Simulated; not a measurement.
# V_C (site 1) (+2) in a 108-atom cell of SiC (P6_3mc), part 2 of 2

Wanted: the geometry of V_C (site 1) at charge +2 in SiC (P6_3mc), and the states that it brings. We take a cell of 108 host atoms with 1 C taken out.

Plane-wave PAW DFT, r2SCAN; relaxation and single points of a defect supercell at fixed charge in a uniform background.

So far: The structure; Relaxing the atoms, r2SCAN.

## 3. Single point on the relaxed structure

Level of this step: plane-wave PAW DFT, r2SCAN; single point of a charged defect supercell on the structure relaxed with r2SCAN; PAW set soft_1.

The relaxed structure is kept and the sampling changed to a 2×2×2 shifted mesh. This run also reports how far each state near the gap is spread.

The sampling is now a 2×2×2 shifted mesh.

Input file qp2.point/input.yaml:

```yaml
crystal:
  checkpoint: "../qp2.relax.run"
  host: checkpoint
total_charge: 2
basis:
  ecutwfc: 500
  xc_grid: 2
hamiltonian:
  xc: r2scan
  pseudopotentials: { kind: paw, paw: { folder: soft_1 } }
kpoints:
  mp_grid: { grid: [2, 2, 2], shift: [0.5, 0.5, 0.5] }
scf:
  occupations: { method: fermi_dirac, width: 0.01 }
  max_iter: 100
output:
  forces: true
  eigenvalues: true
  charged_corrections:
    epsilon: [7.09, 7.09, 7.35]
    static_epsilon: [10.43, 10.43, 10.95]
    defect_position: [0.555556, 0.444444, 0.541528]
  eigenstates: { localisation: true }
  populations: true
  band_densities: [{ bands: [v1, v1] }, { bands: [c1, c1] }]
  write_density: true
  write_potential: true
  volumetric_format: npy
checkpoint:
  read: "../qp2.relax.run"
  write: "../qp2.point.run"
  compress: false
  write_wavefunctions: false
  write_every: 100000
```

On the command line:

```sh
$ dft run input.yaml --threads 8 --pin off --max-ram 15073MiB --backend cpu --events-out ev --progress --plain --runs-dir out
```

Numbers of over 12 decimals in the logs are rounded to 6 here.

The log of the run:

```text
[...]
crystal.checkpoint: the structure is that of <dir>, a `relax` run, at its step 6: its result, under r2scan at a charge of 2 e; 107 atoms read, 0 with a starting moment; crystal.structure_sha256 for this input is
[...]
Crystal: 107 atoms, lattice volume = 1018.630 Å³
Basis set: ecut = 500 eV, 25889 PW (Γ), exchange–correlation on 144×144×216 points (8 copies of the dense FFT grid, shifted against one another)
Bands: 320, of which v1, the nominal top of the filled ones, is band 213 counted from 1 (212 counted from 0)
Symmetry: 1 space group operations
[...]
k-points: 4 of 8 (time reversal used)
[...]
SCF iter   6: F=-47892.827569 eV  HF=-47892.827569 eV  |F-HF|=3.52e-9  |Δ(HF+E_count)|=   2.04e-7  Δρ=2.98e-6  dr2=8.57e-8  dr2_τ=1.29e-8  ethr=2.35e-11  ⟨swp⟩=14.0  Hψ=11013  notcnv=0
SCF 1 converged in 6 iterations: F = -47892.827569 eV  dr2 = 8.57e-8
[...]
SCF converged after 6 iterations
Free energy (F): -47892.827569 eV
[...]
Internal energy: -47892.827569 eV  (E = F + TS)
E sigma→0 (E₀):  -47892.827569 eV
Fermi energy:    11.343644 eV
[...]
--- Forces (eV/Å), atoms counted from 1 ---
  atom   1  Si     0.06067074    -0.03273409     0.04784974
  atom   2  Si    -0.05483069     0.04817435     0.02677906
  [... 20 atoms left out ...]
  atom  23  C     -0.10883545    -0.03679613    -0.03964902
  [... 27 atoms left out ...]
  atom  51  Si     0.02637961    -0.00875292     0.11792331
  [... 1 atom left out ...]
  atom  53  Si    -0.06162454     0.04764050    -0.03914115
  [... 3 atoms left out ...]
  atom  57  C     -0.03133765     0.01099816    -0.06952061
  [... 12 atoms left out ...]
  atom  70  C     -0.03120157     0.10725729    -0.03437962
  [... 17 atoms left out ...]
  atom  88  Si     0.12665283    -0.07421764    -0.01201704
  [... 2 atoms left out ...]
  atom  91  C      0.04947148    -0.04879545     0.00681368
  atom  92  C     -0.08081241    -0.01949025    -0.03764085
  [... 7 atoms left out ...]
  atom 100  Si    -0.05618068     0.01875366    -0.02361885
  [... 5 atoms left out ...]
  atom 106  C      0.09757212    -0.08078800     0.08273949
  [... 1 atom left out ...]
  max |Σ_I F_I| component: 5.23e-2 eV/Å
[...]
F Makov-Payne    = n/a  (the rows are of the electrons' constant alone; dft place-levels tells what screens the charge)
[...]
--- Band table (eV) ---
[...]
[... further k-points left out ...]
--- Löwdin populations: 107 sites ---
  site symbol       q [e]
     0     Si      2.8572
     1     Si      2.8599
  [... 20 atoms left out ...]
    22      C      4.9885
  [... 27 atoms left out ...]
    50     Si      3.0359
  [... 1 atom left out ...]
    52     Si      3.0529
  [... 3 atoms left out ...]
    56      C      4.9928
  [... 12 atoms left out ...]
    69      C      4.9886
  [... 17 atoms left out ...]
    87     Si      3.0713
  [... 2 atoms left out ...]
    90      C      5.0030
    91      C      4.9928
  [... 7 atoms left out ...]
    99     Si      3.0509
  [... 5 atoms left out ...]
   105      C      4.9961
  [... 1 atom left out ...]
  spilling = 0.010542 (of n_electrons = 426.000000)
--- Band densities, each state counted as filled ---
  window                                       electrons  max residual (eV)  cut levels
  bands: [v1, v1]                               2.000000             3.5e-9           0
  bands: [c1, c1]                               2.000000             1.2e-4           0
```

Wall time 82 s (8 threads of Arm Neoverse V2, shared host); peak memory 7.4 GiB.

Under r2SCAN at a 2×2×2 shifted mesh the largest force component on this structure is 0.23 eV/Å, so it isn't at rest in these settings.

States next to the filling edge at the first k-point, on the run's own zero (eigenstates.tsv). The participation number counts the atoms that a state is spread over, of 107; bands count from 0.

| spin | band | energy (eV) | occupation | participation | largest share on | share |
| --- | --- | --- | --- | --- | --- | --- |
| both | 207 | 9.814 | 2.00 | 66.7 | C78 | 0.03 |
| both | 208 | 9.880 | 2.00 | 60.1 | C58 | 0.04 |
| both | 209 | 9.983 | 2.00 | 65.2 | C10 | 0.03 |
| both | 210 | 10.066 | 2.00 | 63.7 | C24 | 0.04 |
| both | 211 | 10.129 | 2.00 | 58.7 | C71 | 0.03 |
| both | 212 | 10.280 | 2.00 | 58.4 | C36 | 0.03 |
| both | 213 | 12.131 | 0.00 | 10.4 | Si53 | 0.20 |
| both | 214 | 12.568 | 0.00 | 12.8 | Si88 | 0.19 |
| both | 215 | 12.649 | 0.00 | 10.8 | Si51 | 0.25 |
| both | 216 | 13.489 | 0.00 | 85.4 | Si51 | 0.03 |
| both | 217 | 13.530 | 0.00 | 94.5 | Si88 | 0.03 |

Under r2SCAN at the first k-point of a 2×2×2 shifted mesh, the highest filled state is spread over 58 of 107 atoms, and the lowest empty one, 1.85 eV above it, is spread over 10 of 107 atoms.

Löwdin populations of the atoms near the centre, and their excess over far atoms of the same element, which can also hold differences between inequivalent host sites (the log counts sites from 0):

| atom | distance from the centre (Å) | electrons | excess |
| --- | --- | --- | --- |
| Si88 | 1.87 | 3.071 | 0.202 |
| Si53 | 1.89 | 3.053 | 0.183 |
| Si100 | 1.89 | 3.051 | 0.181 |
| Si51 | 1.92 | 3.036 | 0.166 |
| C57 | 2.96 | 4.993 | -0.029 |
| C23 | 2.97 | 4.989 | -0.033 |
| C70 | 2.97 | 4.989 | -0.033 |
| C92 | 2.97 | 4.993 | -0.029 |

Smooth density of the highest filled band in the ac plane at fractional y = 0.444, through the centre, with atoms of Si and C within 0.45 Å of it.

Values in units of 1e-2 Å⁻³, 13 rows by 16 columns, each cell a mean:
```
0.1 0.1 0.0 0.0 0.0 0.1 0.1 0.1 0.0 0.0 0.1 0.1 0.1 0.0 0.0 0.0
0.5 0.7 0.2 0.0 0.0 0.3 0.7 0.3 0.0 0.0 0.1 0.6 0.5 0.1 0.0 0.1
0.2 0.2 0.1 0.0 0.0 0.1 0.2 0.1 0.0 0.0 0.1 0.2 0.2 0.0 0.0 0.1
0.1 0.1 0.0 0.0 0.0 0.1 0.1 0.0 0.0 0.0 0.0 0.1 0.0 0.0 0.0 0.0
0.1 0.0 0.0 0.0 0.1 0.0 0.0 0.0 0.0 0.0 0.0 0.0 0.0 0.0 0.1 0.0
0.0 0.0 0.0 0.2 0.1 0.0 0.0 0.0 0.0 0.0 0.0 0.0 0.0 0.1 0.2 0.1
0.0 0.0 0.0 0.1 0.1 0.0 0.0 0.0 0.0 0.0 0.0 0.0 0.0 0.1 0.2 0.0
0.1 0.1 0.0 0.0 0.0 0.0 0.1 0.0 0.0 0.0 0.0 0.1 0.1 0.0 0.0 0.0
0.1 0.1 0.1 0.0 0.0 0.1 0.1 0.1 0.0 0.0 0.1 0.1 0.1 0.0 0.0 0.1
0.1 0.0 0.1 0.3 0.7 0.2 0.0 0.1 0.2 0.5 0.3 0.0 0.1 0.2 0.5 0.6
0.2 0.2 1.1 1.3 0.8 0.3 0.1 0.7 1.3 0.8 0.5 0.1 0.5 1.5 1.1 0.7
0.2 0.3 0.1 0.0 0.0 0.1 0.3 0.1 0.0 0.0 0.1 0.3 0.2 0.1 0.0 0.0
1.1 1.0 0.2 0.0 0.1 0.7 1.3 0.5 0.0 0.0 0.4 1.2 0.7 0.1 0.0 0.2
```
Columns run along a (9.0 Å), rows up along c (14.7 Å). Atoms in or near the plane, at fractional coordinates: Si at (0.22, 0.33), Si at (0.22, 0.67), C at (0.22, 0.21), C at (0.23, 0.54), Si at (0.56, 0.33), Si at (0.56, 0.67), C at (0.56, 0.21), Si at (0.89, 0.33), Si at (0.89, 0.67), C at (0.89, 0.21), C at (0.89, 0.54).

Smooth density of the lowest empty band in the ac plane at fractional y = 0.444, through the centre, with atoms of Si and C within 0.45 Å of it.

Ten steps, logarithmic in the rise over the least value, from '0' (0.000 Å⁻³) to '9' (0.073 Å⁻³), each cell a mean:
```
0000000000000000000000000
0000000000000000000000000
0000000000000000000000000
0000000000000000000000000
0000001110001222100111100
0000011110123444310122110
0000011101344455442012110
0000001112334444432211100
1111122112467888753222211
3333345324678888876324443
6666768746887657887568777
6777757658998637998567666
5554223336888636776323213
2221001112444322332101000
0000000002332101222000000
1111000111344213331000000
1111100110122111210010001
0011121000000000000000111
0000122100001111000001100
0011120000001101000000111
0011100000000000000000000
0000000000000000000000000
0000000000000000000000000
0000000000000000000000000
```
Columns run along a (9.0 Å), rows up along c (14.7 Å). Atoms in or near the plane, at fractional coordinates: Si at (0.22, 0.33), Si at (0.22, 0.67), C at (0.22, 0.21), C at (0.23, 0.54), Si at (0.56, 0.33), Si at (0.56, 0.67), C at (0.56, 0.21), Si at (0.89, 0.33), Si at (0.89, 0.67), C at (0.89, 0.21), C at (0.89, 0.54).

Valence density in the ac plane at fractional y = 0.444, through the centre, with atoms of Si and C within 0.45 Å of it. It is the smooth field of the valence electrons, not physical close to the nuclei.

Ten even steps from '_' (0.1 e/Å³) to '@' (1.7 e/Å³), each cell a mean:
```
..::....________........________....::..__________
......____________....____________......__________
::----..________::----::________..----::..______..
--====::______..::====::..______::====--..______..
..::....________....::..________....::..__________
......____________......__________......__________
::::::::........::::::::::......::::::::::......::
--::::::..____::::::::--::____..::::::::::..__..::
..................................................
______..--**++--..________....__________::++**==::
......--##@@@@**--..________________..::++@@@@%%==
::..::--**%%%%**--......________......::++##%%##==
......................____________................
......__________........__________......__________
::::::::........::::::::........::::::::::......::
::::::::..____::::::::::::____..::::::::::..__..::
..................................................
______..==**++--..____..--++**==..______::++**++::
::....--##@@@@**::....::**@@@@##--....::++@@@@@@++
::..::==##%%%%**--....--**%%%%##==::..::++##%%##++
..........::..............::::..............::....
......____________......__________......__________
::==--..________::----::________..--==::..______..
--====::______..::====::..______::====--..______..
```
Columns run along a (9.0 Å), rows up along c (14.7 Å). Atoms in or near the plane, at fractional coordinates: Si at (0.22, 0.33), Si at (0.22, 0.67), C at (0.22, 0.21), C at (0.23, 0.54), Si at (0.56, 0.33), Si at (0.56, 0.67), C at (0.56, 0.21), Si at (0.89, 0.33), Si at (0.89, 0.67), C at (0.89, 0.21), C at (0.89, 0.54).

From the caveats of place-levels on the r2SCAN run of this state at a 2×2×2 shifted mesh, each cut to its opening words:

- charge +2: it parts from the run at its places by a charge that spreads by about 1.7 Å along one vector (1.3 Å or more is wide), by its potential at epsilon [7.09, 7.09, [...]

## 4. Outcome

```json
{
 "charge": "+2",
 "total moment": "none, the run has no spin polarisation",
 "energy gained in the first finished relaxation of this state as set up": "4.87 eV, from the randomly displaced start",
 "largest displacement from the ideal sites": "0.08 Å",
 "atoms nearest to the centre": "Si 1.87, Si 1.89, Si 1.89, Si 1.92, C 2.96, C 2.97, C 2.97, C 2.97, C 2.97, C 2.97, C 2.97, C 2.97, C 2.97, C 2.97 Å",
 "highest filled state at the first k-point": "spread over 58 of 107 atoms",
 "lowest empty state at the first k-point": "1.85 eV above it, spread over 10 of 107 atoms"
}
```

**Reading.** At charge +2 the cell relaxes by 4.87 eV from its start (a figure that depends in part on that start) in its first finished relaxation; after the last one (r2SCAN) atoms stand up to 0.08 Å from the ideal sites; at the first k-point the highest filled state is spread over 58 of 107 atoms and the lowest empty one lies 1.85 eV above it. place-levels (r2SCAN) holds charge +2 at 0 μB, and puts (+2/+1) at 1.08 eV above the valence top, with a gap of 2.36 eV. The energy fell by 4.867 eV from the randomly displaced start; against the sites as typed, Si51 ends farthest off, by 0.08 Å, once the mean shift is taken out. Against a neutral run at the same places, place-levels reads the difference in charge as wide (1.65 Å where it is widest against the cell, wide from 1.34 Å); the carrier so read can be that of either run. Limits: the images are only 9.0 Å apart; r2SCAN makes the gap too small and tends to spread out bound carriers; force components of up to 0.23 eV/Å remain in a run at the final settings.

[Logs are printed without paths, hosts, clocks, repeated set-up lines and the standing remarks that a program may print on its own settings, such as how far it seeks lower states.]

[Hosts, paths, dates, database ids (printed as entryN), source tags and the programs' standing remarks are cut or masked in the printed files.]

[A defect's name tells the site on which it was built; relaxed atoms can leave that site.]

[For some hosts the program warned that the k-mesh of the response run may be too coarse for force constants and the static dielectric constant; such warnings are not shown here.]
